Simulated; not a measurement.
**The complex Ca_Al-Bi_N in AlN (P6_3mc) at charge +1**

Wanted: the geometry of Ca_Al-Bi_N at charge +1 in AlN (P6_3mc), and the states that it brings. We take a cell of 72 host atoms with 1 Al and 1 N taken out and 1 Ca and 1 Bi put in.

Method: plane-wave PAW DFT, r2SCAN; relaxation and single points of a defect supercell at fixed charge in a uniform background.

## 1. Set-up

The cell holds 72 atoms: 35 Al, 35 N, 1 Bi and 1 Ca. Its edges and angles: a = 9.320 Å, b = 9.320 Å, c = 9.956 Å, α = 90.0°, β = 90.0°, γ = 120.0°. It derives from AlN (space group P6_3mc). Nearest the centre at fractional (0.333, 0.500, 0.470): Ca34 at 0.94 Å, Bi11 at 0.94 Å, Al9 at 2.37 Å, N40 at 2.37 Å, Al2 at 2.39 Å, N43 at 2.39 Å, N35 at 2.39 Å, Al10 at 2.39 Å. The cell carries charge +1.

Coordinates:

```xyz
72
Lattice="9.3196 0.0000 0.0000 -4.6598 8.0710 0.0000 0.0000 0.0000 9.9565" Properties=species:S:1:pos:R:3 pbc="T T T"
Al    1.5533    0.8968    2.4852
Al    0.0000    1.7936    4.9743
N     1.5533    0.8968    4.3848
N     0.0000    1.7936    1.8957
Al    1.5533    0.8968    7.4634
Al    0.0000    1.7936    9.9525
N     1.5533    0.8968    9.3631
N     0.0000    1.7936    6.8739
Al    0.0000    3.5871    2.4852
Al   -1.5533    4.4839    4.9743
Bi    0.0000    3.5871    4.3848
N    -1.5533    4.4839    1.8957
Al    0.0000    3.5871    7.4634
Al   -1.5533    4.4839    9.9525
N     0.0000    3.5871    9.3631
N    -1.5533    4.4839    6.8739
Al   -1.5533    6.2774    2.4852
Al   -3.1065    7.1742    4.9743
N    -1.5533    6.2774    4.3848
N    -3.1065    7.1742    1.8957
Al   -1.5533    6.2774    7.4634
Al   -3.1065    7.1742    9.9525
N    -1.5533    6.2774    9.3631
N    -3.1065    7.1742    6.8739
Al    4.6598    0.8968    2.4852
Al    3.1065    1.7936    4.9743
N     4.6598    0.8968    4.3848
N     3.1065    1.7936    1.8957
Al    4.6598    0.8968    7.4634
Al    3.1065    1.7936    9.9525
N     4.6598    0.8968    9.3631
N     3.1065    1.7936    6.8739
Al    3.1065    3.5871    2.4852
Ca    1.5533    4.4839    4.9743
N     3.1065    3.5871    4.3848
N     1.5533    4.4839    1.8957
Al    3.1065    3.5871    7.4634
Al    1.5533    4.4839    9.9525
N     3.1065    3.5871    9.3631
N     1.5533    4.4839    6.8739
Al    1.5533    6.2774    2.4852
Al    0.0000    7.1742    4.9743
N     1.5533    6.2774    4.3848
N     0.0000    7.1742    1.8957
Al    1.5533    6.2774    7.4634
Al    0.0000    7.1742    9.9525
N     1.5533    6.2774    9.3631
N     0.0000    7.1742    6.8739
Al    7.7663    0.8968    2.4852
Al    6.2130    1.7936    4.9743
N     7.7663    0.8968    4.3848
N     6.2130    1.7936    1.8957
Al    7.7663    0.8968    7.4634
Al    6.2130    1.7936    9.9525
N     7.7663    0.8968    9.3631
N     6.2130    1.7936    6.8739
Al    6.2130    3.5871    2.4852
Al    4.6598    4.4839    4.9743
N     6.2130    3.5871    4.3848
N     4.6598    4.4839    1.8957
Al    6.2130    3.5871    7.4634
Al    4.6598    4.4839    9.9525
N     6.2130    3.5871    9.3631
N     4.6598    4.4839    6.8739
Al    4.6598    6.2774    2.4852
Al    3.1065    7.1742    4.9743
N     4.6598    6.2774    4.3848
N     3.1065    7.1742    1.8957
Al    4.6598    6.2774    7.4634
Al    3.1065    7.1742    9.9525
N     4.6598    6.2774    9.3631
N     3.1065    7.1742    6.8739
```

The host's dielectric constants go in as inputs: (4.49, 4.49, 4.72) for the electrons alone, (8.15, 8.15, 9.65) with the ions, computed on the host (DFPT, PBEsol, on the r2SCAN cell), and a cell off the functional's own equilibrium shifts the ionic part.

The cell's shortest repeat is 9.3 Å.

The run is spin-polarised, with the moment locked to 2 μB.

## 2. Relaxation, r2SCAN

Random displacements of about 0.05 Å break the site symmetry at the start, so that the relaxation can reach a distorted minimum if there is one. Forces are taken at one point at (¼, ¼, ¼). The cell holds 1 electron fewer than the neutral one, with a uniform background that keeps it neutral on the whole. The moment is locked at 2 μB to get this spin state; other moments, where tried, are runs of their own.

File qp1_M2.relax/input.yaml:

```yaml
crystal:
  lattice:
    - [3.10652185, 3.0e-08, 0.0]
    - [-1.55326095, 2.69032682, 0.0]
    - [0.0, 0.0, 4.97823886]
  atoms:
    - { symbol: Al, position: [0.66666667, 0.33333333, 0.49920333] }
    - { symbol: Al, position: [0.33333333, 0.66666667, 0.99920333] }
    - { symbol: "N", position: [0.66666667, 0.33333333, 0.88079667] }
    - { symbol: "N", position: [0.33333333, 0.66666667, 0.38079667] }
  supercell: [3, 3, 2]
  defects:
    - { substitution: { at: 33, symbol: Ca } }
    - { substitution: { at: 10, symbol: Bi } }
total_charge: 1
basis:
  ecutwfc: 500
  xc_grid: 2
hamiltonian:
  xc: r2scan
  pseudopotentials: { kind: paw, paw: { folder: soft_1 } }
kpoints:
  mp_grid: { grid: [1, 1, 1], shift: [0.25, 0.25, 0.25] }
magnetization:
  spin_polarized: true
  initial_magnetization: 2
  spin_locking: { lock_magnetization: hard }
scf:
  occupations: { method: fixed }
  max_iter: 60
output:
  forces: true
  charged_corrections:
    epsilon: [4.49, 4.49, 4.72]
    static_epsilon: [8.15, 8.15, 9.65]
    defect_position: [0.333333, 0.5, 0.47]
relax:
  f_tol: 0.02
  max_steps: 80
  random_displacement: { amplitude: 0.05, seed: 9307 }
checkpoint:
  write: "../qp1_M2.relax.run"
  compress: false
  write_wavefunctions: true
  write_every: 100000
```

The run is started by

```
dft run input.yaml --threads 4 --pin off --max-ram 7536MiB --backend cpu --events-out ev --progress --plain --runs-dir out
```

Numbers of over 12 decimals in the logs are rounded to 6 here.

Output:

```text
[... repeated set-up lines and file paths are left out, and long positions are rounded to six places ...]
Warning: This run holds its total moment fixed (magnetization.spin_locking.lock_magnetization: hard) and mixes its density by anderson or broyden (scf.mixing.algorithm, typed or taken by auto). [...]
Engine: dft, aarch64-unknown-linux-gnu
Pseudopotentials: kind: paw
Pseudopotential: Al, paw, valence charge 3, recommended cutoff 500 eV (meta_gga), soft_1/Al.paw
Pseudopotential: N, paw, valence charge 5, recommended cutoff 500 eV (meta_gga), soft_1/N.paw
Pseudopotential: Bi, paw, valence charge 15, recommended cutoff 500 eV (meta_gga), soft_1/Bi.paw
Pseudopotential: Ca, paw, valence charge 10, recommended cutoff 500 eV (meta_gga), soft_1/Ca.paw
Functional definition: r2SCAN
  parameter k0 = 0.174
  parameter k1 = 0.065
  parameter a1 = 4.9479
  exchange = r2scan_x(k0 = k0, k1 = k1, a1 = a1)
  correlation = r2scan_c
Crystal: 72 atoms, lattice volume = 748.907 Å³
Basis set: ecut = 500 eV, 18913 PW (Γ), exchange–correlation on 144×144×150 points (8 copies of the dense FFT grid, shifted against one another)
Bands: 225, of which v1, the nominal top of the filled ones, is band 152 counted from 1 (151 counted from 0)
Symmetry: 1 space group operations
k-points: 1
Non-local potential: Al, projectors of the file, l = 0: 2, l = 1: 2, l = 2: 1
Non-local potential: N, projectors of the file, l = 0: 2, l = 1: 2, l = 2: 1
Non-local potential: Bi, projectors of the file, l = 0: 2, l = 1: 2, l = 2: 2, l = 3: 1
Non-local potential: Ca, projectors of the file, l = 0: 3, l = 1: 2, l = 2: 2
PAW form: soft (Blöchl's): semilocal exchange-correlation on the pseudo side does not see the compensation charge
PAW frozen core: Al, regenerated for the run's functional (the file was generated under x = pbe(κ = 0.804, μ = 0.219515), c = pbe(β = 0.066725))
PAW frozen core: N, regenerated for the run's functional (the file was generated under x = pbe(κ = 0.804, μ = 0.219515), c = pbe(β = 0.066725))
PAW frozen core: Bi, regenerated for the run's functional (the file was generated under x = pbe(κ = 0.804, μ = 0.219515), c = pbe(β = 0.066725))
PAW frozen core: Ca, regenerated for the run's functional (the file was generated under x = pbe(κ = 0.804, μ = 0.219515), c = pbe(β = 0.066725))
PAW one-centre angular grid: Al, 302 points (default); XC on 160 Gauss nodes
PAW one-centre angular grid: N, 302 points (default); XC on 160 Gauss nodes
PAW one-centre angular grid: Bi, 590 points (default); XC on 160 Gauss nodes
PAW one-centre angular grid: Ca, 302 points (default); XC on 160 Gauss nodes
Initial density: superposition of atomic densities (chi_scale 0.1, normalization cell, long waves kept (reshape's long-wave potential 0.49 eV rms))
Starting moments: Σ|m| = 2 μB on 72 of 72 sites
Initial wavefunctions: pseudopotential atomic-orbital guess
Functional: x = r2scan, c = r2scan; τ floored in thin density (d = 2e-4 eV/Å³)
SCF iter   1: F=—  HF=-46753.248477 eV  |F-HF|=—  |Δ(HF+E_count)|=         —  Δρ=6.85e-2 (↑6.85e-2 ↓6.68e-2)  dr2=2.20e2  dr2_τ=4.86e0  dr2_m=1.47e-1  M=2.000 μB ∫|m|=2.004 μB  β_m=1.20  ethr=3.10e-3  ⟨swp⟩=8.0  Hψ=2246  notcnv=0  defer=139
preconditioner: auto → Resta (q_TF=auto, 2.348 Å⁻¹)  ε∞=3.4  [insulator: Δε(μ)=0.014 eV  Ē_g=14.824 eV  n_scr=162 (ndim 8)  ℏωp=22.9 eV  f_vac=0.000  ε∞_Penn≈3.4]
spin=Collinear: Resta preconditioning applied to the charge; magnetization (m = ρ↑ − ρ↓) channel mixes plain (no charge-response kernel on spin).
SCF iter   2: F=—  HF=-46711.747498 eV  |F-HF|=—  |Δ(HF+E_count)|=    4.15e1  Δρ=3.70e-2 (↑3.63e-2 ↓3.70e-2)  dr2=5.70e1  dr2_τ=4.15e-1  dr2_m=1.74e-1  M=2.000 μB ∫|m|=2.309 μB  β_m=1.20  ethr=3.10e-3  ⟨swp⟩=5.5  Hψ=806  notcnv=0  defer=142  κ⁻¹=1.0e0(r=1)
SCF iter   3: F=—  HF=-46704.588270 eV  |F-HF|=—  |Δ(HF+E_count)|=    7.16e0  Δρ=1.87e-2 (↑1.83e-2 ↓1.87e-2)  dr2=7.40e0  dr2_τ=1.03e-1  dr2_m=1.02e-1  M=2.000 μB ∫|m|=2.339 μB  β_m=1.20  ethr=3.10e-3  ⟨swp⟩=6.0  Hψ=826  notcnv=0  defer=141  κ⁻¹=9.2e-2(r=2)
SCF iter   4: F=—  HF=-46705.379462 eV  |F-HF|=—  |Δ(HF+E_count)|=   7.91e-1  Δρ=1.32e-2 (↑1.28e-2 ↓1.32e-2)  dr2=2.84e0  dr2_τ=3.84e-2  dr2_m=2.02e-2  M=2.000 μB ∫|m|=2.225 μB  β_m=1.20  ethr=2.43e-3  ⟨swp⟩=3.5  Hψ=737  notcnv=0  defer=140  κ⁻¹=9.3e-3(r=3)
SCF iter   5: F=—  HF=-46705.507211 eV  |F-HF|=—  |Δ(HF+E_count)|=   1.28e-1  Δρ=5.80e-3 (↑5.80e-3 ↓5.76e-3)  dr2=5.23e-1  dr2_τ=1.29e-2  dr2_m=1.99e-2  M=2.000 μB ∫|m|=2.197 μB  β_m=1.20  ethr=9.33e-4  ⟨swp⟩=2.5  Hψ=435  notcnv=0  defer=142  κ⁻¹=5.5e-3(r=4)
SCF iter   6: F=—  HF=-46705.636327 eV  |F-HF|=—  |Δ(HF+E_count)|=   1.29e-1  Δρ=4.93e-3 (↑1.89e-3 ↓4.93e-3)  dr2=3.85e-1  dr2_τ=5.74e-3  dr2_m=3.45e-2  M=2.000 μB ∫|m|=2.189 μB  β_m=1.20  ethr=1.72e-4  ⟨swp⟩=3.0  Hψ=508  notcnv=0  defer=142  κ⁻¹=9.0e-4(r=5)
SCF iter   7: F=—  HF=-46705.628856 eV  |F-HF|=—  |Δ(HF+E_count)|=   7.47e-3  Δρ=3.32e-3 (↑1.66e-3 ↓3.32e-3)  dr2=2.03e-1  dr2_τ=2.25e-3  dr2_m=1.16e-2  M=2.000 μB ∫|m|=2.181 μB  β_m=1.20  ethr=1.27e-4  ⟨swp⟩=2.0  Hψ=506  notcnv=0  defer=142  κ⁻¹=1.9e-4(r=6)
SCF iter   8: F=—  HF=-46705.624642 eV  |F-HF|=—  |Δ(HF+E_count)|=   4.21e-3  Δρ=1.80e-3 (↑7.02e-4 ↓1.80e-3)  dr2=4.21e-2  dr2_τ=8.78e-4  dr2_m=5.60e-3  M=2.000 μB ∫|m|=2.177 μB  β_m=1.20  ethr=6.69e-5  ⟨swp⟩=3.0  Hψ=614  notcnv=0  defer=142  κ⁻¹=2.4e-5(r=7)
SCF iter   9: F=—  HF=-46705.625507 eV  |F-HF|=—  |Δ(HF+E_count)|=   8.65e-4  Δρ=5.29e-4 (↑4.59e-4 ↓5.29e-4)  dr2=5.08e-3  dr2_τ=8.40e-5  dr2_m=1.34e-4  M=2.000 μB ∫|m|=2.174 μB  β_m=1.20  ethr=1.39e-5  ⟨swp⟩=2.5  Hψ=577  notcnv=0  defer=142  κ⁻¹=1.9e-5(r=8)
SCF iter  10: F=—  HF=-46705.625500 eV  |F-HF|=—  |Δ(HF+E_count)|=   6.70e-6  Δρ=2.71e-4 (↑2.42e-4 ↓2.71e-4)  dr2=1.12e-3  dr2_τ=2.02e-5  dr2_m=2.89e-5  M=2.000 μB ∫|m|=2.174 μB  β_m=1.20  ethr=1.67e-6  ⟨swp⟩=2.5  Hψ=710  notcnv=0  defer=142  κ⁻¹=1.0e-5(r=8)
SCF iter  11: F=—  HF=-46705.625664 eV  |F-HF|=—  |Δ(HF+E_count)|=   1.64e-4  Δρ=1.76e-4 (↑1.42e-4 ↓1.76e-4)  dr2=4.76e-4  dr2_τ=8.11e-6  dr2_m=2.36e-5  M=2.000 μB ∫|m|=2.174 μB  β_m=1.20  ethr=3.69e-7  ⟨swp⟩=2.0  Hψ=580  notcnv=0  defer=142  κ⁻¹=7.4e-5(r=8)
SCF iter  12: F=—  HF=-46705.625763 eV  |F-HF|=—  |Δ(HF+E_count)|=   9.84e-5  Δρ=5.60e-5 (↑4.05e-5 ↓5.60e-5)  dr2=5.74e-5  dr2_τ=7.64e-7  dr2_m=2.95e-6  M=2.000 μB ∫|m|=2.174 μB  β_m=1.20  ethr=1.57e-7  ⟨swp⟩=2.0  Hψ=606  notcnv=0  defer=142  κ⁻¹=1.9e-5(r=8)
[...]
SCF iter   2: F=—  HF=-46731.762975 eV  |F-HF|=—  |Δ(HF+E_count)|=   1.60e-4  Δρ=5.68e-5 (↑4.87e-5 ↓5.68e-5)  dr2=9.89e-5  dr2_τ=4.44e-7  dr2_m=8.36e-7  M=2.000 μB ∫|m|=2.206 μB  β_m=1.20  ethr=6.06e-8  ⟨swp⟩=2.0  Hψ=770  notcnv=0  defer=142  κ⁻¹=1.0e0(r=1)
SCF iter   3: F=—  HF=-46731.762423 eV  |F-HF|=—  |Δ(HF+E_count)|=   5.51e-4  Δρ=3.57e-5 (↑3.15e-5 ↓3.57e-5)  dr2=3.91e-5  dr2_τ=1.57e-7  dr2_m=1.49e-7  M=2.000 μB ∫|m|=2.206 μB  β_m=1.20  ethr=3.25e-8  ⟨swp⟩=2.0  Hψ=613  notcnv=0  defer=137  κ⁻¹=9.6e-2(r=2)
SCF iter   4: F=—  HF=-46731.762419 eV  |F-HF|=—  |Δ(HF+E_count)|=   4.82e-6  Δρ=1.79e-5 (↑1.79e-5 ↓1.56e-5)  dr2=8.93e-6  dr2_τ=4.35e-8  dr2_m=5.41e-8  M=2.000 μB ∫|m|=2.206 μB  β_m=1.20  ethr=1.29e-8  ⟨swp⟩=2.0  Hψ=615  notcnv=0  defer=137  κ⁻¹=1.0e-2(r=3)
SCF iter   5: F=—  HF=-46731.762418 eV  |F-HF|=—  |Δ(HF+E_count)|=   3.03e-7  Δρ=6.28e-6 (↑5.55e-6 ↓6.28e-6)  dr2=6.92e-7  dr2_τ=9.02e-9  dr2_m=6.87e-8  M=2.000 μB ∫|m|=2.206 μB  β_m=1.20  ethr=2.94e-9  ⟨swp⟩=2.0  Hψ=615  notcnv=0  defer=137  κ⁻¹=2.0e-3(r=4)
SCF iter   6: F=—  HF=-46731.762419 eV  |F-HF|=—  |Δ(HF+E_count)|=   4.09e-7  Δρ=4.86e-6 (↑3.53e-6 ↓4.86e-6)  dr2=4.68e-7  dr2_τ=3.34e-9  dr2_m=1.97e-8  M=2.000 μB ∫|m|=2.206 μB  β_m=1.20  ethr=2.28e-10  ⟨swp⟩=3.0  Hψ=617  notcnv=0  defer=137  κ⁻¹=5.7e-4(r=5)
SCF iter   7: F=—  HF=-46731.762419 eV  |F-HF|=—  |Δ(HF+E_count)|=   1.11e-7  Δρ=3.11e-6 (↑2.59e-6 ↓3.11e-6)  dr2=2.14e-7  dr2_τ=1.46e-9  dr2_m=3.51e-9  M=2.000 μB ∫|m|=2.206 μB  β_m=1.20  ethr=1.54e-10  ⟨swp⟩=2.5  Hψ=617  notcnv=0  defer=137  κ⁻¹=1.6e-4(r=6)
SCF iter   8: F=-46731.762419 eV  HF=-46731.762419 eV  |F-HF|=4.85e-9  |Δ(HF+E_count)|=   3.04e-8  Δρ=1.17e-6 (↑1.17e-6 ↓1.14e-6)  dr2=2.65e-8  dr2_τ=3.31e-10  dr2_m=5.74e-10  M=2.000 μB ∫|m|=2.206 μB  ethr=3.29e-11  ⟨swp⟩=4.0  Hψ=1282  notcnv=0
SCF 14 converged in 8 iterations: F = -46731.762419 eV  dr2 = 2.65e-8
relax step  14: F+E_penalty+E_count = -46731.76241883 eV  Δ(F+E_penalty+E_count) = -1.308e-4 eV  max|allowed force component| = 8.243e-3 eV/Å  Δτ_max = 0.0032 Å  (8 SCF iters, accepted)
NSCF: frozen V_eff on 1 k-points
the band table was solved once a step of the walk had ended and its energy, with any forces and stress, was formed, with the checks that follow a solve (2455 applications of the Hamiltonian). They found nothing against the state; [...]
iter 1 solved again at ethr=8.71e-12 eV; its pass at ethr=3.10e-3 eV (dr2=2.65e-8 eV) is discarded
SCF iter   1: F=—  HF=-46731.762419 eV  |F-HF|=—  |Δ(HF+E_count)|=         —  Δρ=1.17e-6 (↑1.17e-6 ↓1.14e-6)  dr2=2.65e-8  dr2_τ=3.31e-10  dr2_m=5.74e-10  M=2.000 μB ∫|m|=2.206 μB  β_m=1.20  ethr=8.71e-12  ⟨swp⟩=1.0  Hψ=1250  notcnv=0
SCF iter   2: F=-46731.762419 eV  HF=-46731.762419 eV  |F-HF|=4.82e-9  |Δ(HF+E_count)|=   4.98e-9  Δρ=8.18e-7 (↑8.14e-7 ↓8.18e-7)  dr2=1.35e-8  dr2_τ=1.56e-10  dr2_m=1.67e-10  M=2.000 μB ∫|m|=2.206 μB  ethr=8.71e-12  ⟨swp⟩=3.0  Hψ=1021  notcnv=0
SCF 15 converged in 2 iterations: F = -46731.762419 eV  dr2 = 1.35e-8
NSCF: frozen V_eff on 1 k-points
the band table was solved once a step of the walk had ended and its energy, with any forces and stress, was formed, with the checks that follow a solve (1584 applications of the Hamiltonian). They found nothing against the state; [...]
SCF converged after 2 iterations
Stability not checked: this state was not tested for a lower state beside it, because the mixer in use, unlike msr1, does not test its closes by its own steps (another_mixer; see scf.mixing.algorithm and scf.lower_state_search)
Magnetization: 2.0000 μB (153.0000 up, 151.0000 down)
Absolute magnetization: 2.2238 μB (∫|ρ↑−ρ↓|, with the PAW one-centre terms)
Spin contamination: 0.0093 ħ² per cell (⟨S²⟩ above its minimum at these occupations)
Per-site moments (μB) at R_I (Å): [(-9.234830441550252e-5, 0.772823), (0.00446153, 0.753086), (0.0041668, 0.754239), [... 69 left out ...]
Free energy (F): -46731.762419 eV
Harris-Foulkes:  -46731.762419 eV  (|F-HF|=4.82e-9)
Internal energy: -46731.762419 eV  (E = F + TS)
E sigma→0 (E₀):  -46731.762419 eV
Fermi energy:    9.298445 (↑ 8.999272, ↓ 9.298445) eV
--- Per-component energies (eV) ---
  E_band       = 318.850901
  E_kinetic    = 6071.043985
  E_local      = -9505.074553  (includes V_loc(G=0)·N_el)
  E_nonlocal   = 2032.050213
  E_hartree    = 3590.750957
  E_xc         = -3645.461728
  E_vxc        = -4456.866153  (∫ρ·V_xc dr)
  E_paw        = -32740.722136  (= ΣΔE_a)
  E_vpaw       = -1243.795020  (= ΣTr[D̂ρ^β])
  E_aug_tail   = 0.000365  (compensation charges beyond the density's cutoff)
  E_vtau       = 239.989970  (kinetic-family band-sum trace: ∫τ·v_τ [+ j·A + Jᵃ·Aᵃ] dr)
  E_ewald      = -12531.865666
  E_core_change = -2.483855  (= ΣΔE_core)
  E_smearing   = -0.000000  (= −TS)
  E_closure    = -0.000000  (closes the sum)
  E_deformation_potential = 18.028976  (in the stress; not in F)
  Σ components = -46731.762419   (vs F -46731.762419, Δ=0.00e0)
--- Forces (eV/Å), atoms counted from 1 ---
  atom   1  Al    -0.00001343     0.00157480     0.00120404
  atom   2  Al     0.00449859    -0.00301987    -0.00199994
  [... 6 atoms left out ...]
  atom   9  Al     0.00229690    -0.00174536     0.00508806
  atom  10  Al     0.00823191     0.00170370    -0.00087681
  atom  11  Bi    -0.00564970    -0.00158920    -0.00526155
  [... 1 atom left out ...]
  atom  13  Al    -0.00154878    -0.00000255     0.00070874
  [... 20 atoms left out ...]
  atom  34  Ca     0.00248261    -0.00233582     0.00191570
  atom  35  N      0.00148876    -0.00126357    -0.00147782
  atom  36  N     -0.00211763     0.00021837     0.00466373
  [... 3 atoms left out ...]
  atom  40  N     -0.00141776    -0.00041633     0.00612301
  [... 2 atoms left out ...]
  atom  43  N     -0.00180342    -0.00548805    -0.00136313
  [... 29 atoms left out ...]
  max |Σ_I F_I| component: 2.96e-2 eV/Å
--- Charged-cell corrections in eV (Makov–Payne, q = +1.000 e, ε = [8.150, 8.150, 9.650]) ---
  F (periodic)     = -46731.762419  (uncorrected; the corrections below are reported, never added to it)
  E_corr1          = +0.262777  (monopole, q²α_M/2ε̄L, of the cell on which ε is isotropic)
  F Makov-Payne    = -46731.499641  (F + E_corr1; no measured alignment; for a localised charge, not one spread in a band: unchecked)
  no potential alignment in this run, which stands beside a crystal: run the host's input off dft write-host-input, and read the two finished runs by dft place-levels (neither reads a slab, a wire or a sheet, whose cell leaves a vacuum)
--- Band table (eV) ---
  k-point 0 ↑: bands = ["-31.4239", "-13.7631", "-13.7148", "-13.4983", [... 217 left out ...] "18.4712", "18.5588", "18.6144", "18.6913"]
  k-point 0 ↓: bands = ["-31.3734", "-13.5399", "-13.5055", "-13.3863", [... 217 left out ...] "18.5233", "18.6074", "18.6552", "18.7242"]
--- Relaxed structure (14 steps of the walk, 14 accepted, 0 SCFs on fresh bases) ---
  F+E_penalty+E_count = -46731.76241883 eV   max|allowed force component| = 8.243e-3 eV/Å
  atoms:
    - { symbol: Al, position: [0.218784, 0.108310, 0.249773] }
    - { symbol: Al, position: [0.102285, 0.193220, 0.512516] }
    [... 6 atoms left out ...]
    - { symbol: Al, position: [0.221682, 0.442097, 0.161472] }
    - { symbol: Al, position: [0.101986, 0.579070, 0.516270] }
    - { symbol: Bi, position: [0.280782, 0.474701, 0.420191] }
    [... 1 atom left out ...]
    - { symbol: Al, position: [0.213389, 0.440330, 0.759899] }
    [... 20 atoms left out ...]
    - { symbol: Ca, position: [0.568613, 0.623717, 0.558109] }
    - { symbol: N, position: [0.567256, 0.430870, 0.427692] }
    - { symbol: N, position: [0.453166, 0.559974, 0.173804] }
    [... 3 atoms left out ...]
    - { symbol: N, position: [0.441390, 0.554962, 0.754686] }
    [... 2 atoms left out ...]
    - { symbol: N, position: [0.577790, 0.817261, 0.426792] }
    [... 29 atoms left out ...]
```

Run time: 8 min. Hardware: 4 threads of Arm Neoverse V1, shared host; peak memory 2.8 GiB.

Relaxation path:

```tsv
step	energy less that of the first step (eV)	largest force component (eV/Å)
1	0.0000	22.6083
2	-12.7654	11.1347
3	-21.1010	5.3274
4	-24.3099	2.4536
5	-25.2179	0.9613
6	-25.6647	0.5013
7	-26.0033	0.3929
8	-26.1010	0.3788
9	-26.1299	0.1066
10	-26.1340	0.0417
11	-26.1353	0.0399
12	-26.1362	0.0296
13	-26.1365	0.0212
14	-26.1367	0.0082
```

The atoms that moved most (Å, from the sites as typed, ahead of the random displacement, the mean shift of all atoms taken out):

```tsv
atom	dx	dy	dz	length
Ca34	0.841	0.546	0.581	1.159
Al9	0.007	-0.023	-0.879	0.880
N40	-0.024	-0.009	0.638	0.639
Bi11	0.406	0.240	-0.203	0.514
N43	0.025	0.315	-0.137	0.344
Al10	-0.193	0.186	0.164	0.314
Al38	0.046	0.026	-0.293	0.298
Al2	0.054	-0.238	0.127	0.275
```

The largest force component ends at 0.0082 eV/Å, within the tolerance of 0.02 eV/Å. The energy fell by 26.14 eV, counted from the randomly displaced start.

The atoms nearest to the centre after the run:

```tsv
atom	distance (Å)
Bi11	0.653
Ca34	2.093
N35	2.598
Al2	2.614
Al10	2.644
N43	2.717
N40	2.966
Al13	3.044
N36	3.104
```

(Part 1 of 2 ends here.)

[Logs are printed without paths, hosts, clocks, repeated set-up lines and the standing remarks that a program may print on its own settings, such as how far it seeks lower states.]

[Hosts, paths, dates, database ids (printed as entryN), source tags and the programs' standing remarks are cut or masked in the printed files.]

[A defect's name tells the site on which it was built; relaxed atoms can leave that site.]

[For some hosts the program warned that the k-mesh of the response run may be too coarse for force constants and the static dielectric constant; such warnings are not shown here.]
